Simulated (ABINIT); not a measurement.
Planning a run of ABINIT 10.8.3 on CaF2 (Fluorite). The input:

```
acell 3*1.0 Angstrom
rprim 
  -0.000000000000 2.731000000000 2.731000000000
  2.731000000000 0.000000000000 2.731000000000
  2.731000000000 2.731000000000 -0.000000000000
ntypat 2
znucl 20 9
natom 3
typat 1 2 2
xred 
  0.000000000000 0.000000000000 0.000000000000
  0.250000000000 0.250000000000 0.250000000000
  0.750000000000 0.750000000000 0.750000000000
pp_dirpath "pseudos"
pseudos "Ca.upf, F.upf"
ecut 36
ngkpt 4 4 4
nshiftk 1
shiftk 0 0 0
kptopt 1
chksymbreak 0
istwfk *1
occopt 1
irdwfk 1
optdriver 4
nband 78
gwcalctyp 28
ecutsigx 36
symsigma 0
nkptgw 8
kptgw 
  0.0000000000 0.0000000000 0.0000000000
  0.2500000000 0.0000000000 0.0000000000
  0.5000000000 0.0000000000 0.0000000000
  0.2500000000 0.2500000000 0.0000000000
  0.5000000000 0.2500000000 0.0000000000
  -0.2500000000 0.2500000000 0.0000000000
  0.5000000000 0.5000000000 0.0000000000
  -0.2500000000 0.5000000000 0.2500000000
bdgw 
  7 18
  7 18
  7 18
  7 18
  7 18
  7 18
  7 18
  7 18
ecuteps 5
irdscr 1
ppmodel 1
rhoqpmix 0.3
indata_prefix "in"
outdata_prefix "out"
tmpdata_prefix "tmp"
```

```sh
OMP_NUM_THREADS=1 mpirun -n 8 abinit run.abi > log
```

Estimate wall time and host memory on 8 MPI ranks of AMD EPYC 9R45, shared host.

It took 27 s; on shared hardware allow 13 s to 53 s. Peak host memory was 1.9 GiB.

[Paths, hosts, dates, memory and timing lines, banners, echoed tables and standing remarks are left out of the program output.]

[Logs are printed without paths, hosts, clocks, repeated set-up lines and the standing remarks that a program may print on its own settings, such as how far it seeks lower states.]

[Runs of the session that timed out or met a known fault of the program may be left out.]

[Hosts, paths, dates, database ids (printed as entryN), source tags and the programs' standing remarks are cut or masked in the printed files.]

[G0W0 gaps are taken among the corrected bands and points alone; a level outside them can change the order at an edge.]

[Where the unnamed code stands beside ABINIT at settings called matched, ABINIT's density can come from a denser mesh and the files from another edition; pairs whose starting gaps differed by over 0.03 eV were left out, so agreement reads better than it is.]
